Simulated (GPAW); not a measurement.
# A resonance of the Ti K edge of TiSi2 (Cmcm) against bond length

The cell was scaled uniformly, with the atoms at fixed fractional places, and the Ti K spectrum of atom 1 (4 Si at 2.58 Å, 4 Si at 2.66 Å and 2 Si at 2.81 Å (10-fold, site symmetry m2m) at V × 1) was computed each time (GPAW, LDA, excited-electron core hole (neutral cell), 12-atom cell with 5.0 Å between holes, 7×7×5 k points, dipole transitions, Gaussian full width 0.94 eV up to 4 eV, rising linearly to 3.5 eV at 25 eV). One of the maxima over 12 eV that can be followed through the series is drawn at random; its energy counts from each run's own zero, the lowest empty level, and is refined by a parabola through three grid points.

| volume | nearest distance R (Å) | maximum (eV) |
| --- | --- | --- |
| V × 0.94 | 2.528 | 16.10 |
| V × 0.97 | 2.555 | 15.78 |
| V × 1 | 2.581 | 15.47 |
| V × 1.03 | 2.606 | ? |
| V × 1.06 | 2.632 | 14.89 |

**Question.** A scattering resonance should follow E = a + b/R². Fit this to the given rows and predict the maximum at V × 1.03.

With x = 1/R²: 0.15648, 0.15319, 0.15011 and 0.14435 Å⁻², mean 0.15103; the mean of E is 15.560 eV. Σ(x − x̄)(E − Ē) = 0.007977 and Σ(x − x̄)² = 7.984e-05, so b = 99.9 eV Å² and a = 15.560 − 99.9 × 0.15103 = 0.47 eV. The line passes the given rows within 0.00 eV. At R = 2.606 Å, x = 0.14725 and E = 15.18 eV. The run gives 15.17 eV: the interpolation misses by +0.01 eV, against a total move of 1.21 eV over the series. The offset a shouldn't be read as the rule's energy origin: the zero itself moves with volume. Over so small a range of R any smooth trend fits this form. Quadrupole 1s→3d transitions, which feed the pre-edge, are not in the dipole spectrum. The holes are only 5.0 Å apart, so the shape is probably not converged with cell size; no larger cell was run here.

Measured cost of this study's runs, whether or not they are used above (GPAW, LDA, TiSi2, cutoff 430 eV), all on 4 MPI ranks of AMD EPYC 9R14 (Zen 4), shared host:

| run | atoms | k-mesh | spectrum's k-mesh | empty bands | core hole | wall time |
| --- | --- | --- | --- | --- | --- | --- |
| SCF | 6 | 7×7×7 | – | – | – | 29 s |
| core-level spectrum | 12 | 5×5×4 | 7×7×5 | 124 | XCH | 3 min |
| core-level spectrum | 12 | 5×5×4 | 7×7×5 | 118 | XCH | 2.8 min |
| core-level spectrum | 12 | 5×5×4 | 7×7×5 | 121 | XCH | 2.9 min |
| core-level spectrum | 12 | 5×5×4 | 7×7×5 | 127 | XCH | 2.9 min |
| core-level spectrum | 12 | 5×5×4 | 7×7×5 | 130 | XCH | 3.2 min |

[Hosts, paths, dates, database ids (printed as entryN), source tags and the programs' standing remarks are cut or masked in the printed files.]

[Lists of maxima count a maximum above −3 eV only where it reaches 4 % of the highest in the window and stands out from its surroundings by 2 % of it (1.5 % where it reaches 55 %); shoulders and weaker maxima are passed over, and of the rest the first, up to two pre-edge ones and the few strongest are named.]
